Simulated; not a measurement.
# BaO (Fm-3m): refractive index against wavelength

The refractive index of BaO (Fm-3m) below the direct gap (1.97 eV on the mesh) is read from one computed spectrum, n = √(Re ε).

It takes space group Fm-3m (No. 225, cubic). Conventional cell: a = 5.500 Å, b = 5.500 Å, c = 5.500 Å, α = 90.00°, β = 90.00°, γ = 90.00°. Ba on site a is surrounded by 6 O at 2.75 Å. O on site b is surrounded by 6 Ba at 2.75 Å.

Method: PBE, independent particles, k-mesh 8×8×8 with interpolation inside its cells, Gaussian parameter 0.15 eV.

Launch of the response step: `dft run input.yaml --threads 4 --pin off --max-ram 8192MiB --backend cpu --events-out ev --progress --plain --runs-dir out`. The run took 3 s, on 4 threads of Intel(R) Xeon(R) Platinum 8375C CPU @ 2.90GHz (Ice Lake) (shared host).

| wavelength (nm) | photon energy E (eV) | n |
| --- | --- | --- |
| 3000 | 0.413 | 2.1015 |
| 2000 | 0.620 | 2.1058 |
| 1550 | 0.800 | 2.1111 |
| 1310 | 0.946 | 2.1167 |
| 1064 | 1.165 | ? |

In the single-oscillator model n² − 1 = E₀E_d/(E₀² − E²), so 1/(n² − 1) = E₀/E_d − E²/(E₀E_d) is linear in E².

Working, on the rows shown:

| x = E² (eV²) | y = 1/(n² − 1) |
| --- | --- |
| 0.170801 | 0.292714 |
| 0.384302 | 0.291172 |
| 0.639837 | 0.28929 |
| 0.895757 | 0.287322 |

Means: x̄ = 0.52267, ȳ = 0.29012. Σ(x − x̄)(y − ȳ) = -0.0022, Σ(x − x̄)² = 0.2959. Slope = -0.0022 / 0.2959 = -0.007434; intercept = ȳ − slope · x̄ = 0.29401. Turned back into n, the line misses the rows shown by at most 0.0001.

Task: What does the fit predict for the withheld row, and how well does it do?

Result: At x = 1.3578 the line gives y = 0.28392, that is 2.1265. The run gave 2.1273, so the extrapolation is off by 0.00076, 3 % of the range in the table.

Refitted with all rows, the slope is -0.007638 and the intercept 0.2941. These give E₀ = √(intercept/−slope) = 6.21 eV and E_d = E₀/intercept = 21.1 eV; E₀ is 3.2 times the direct gap. The electronic limit at long wavelengths, without lattice vibrations, is n = √(1 + 1/intercept) = 2.098. The cell comes from an older database entry, whose edges can be off by a per cent or so. Excitons are left out and so are local fields; PBE gaps are as a rule too small. Spin-orbit coupling is left out.
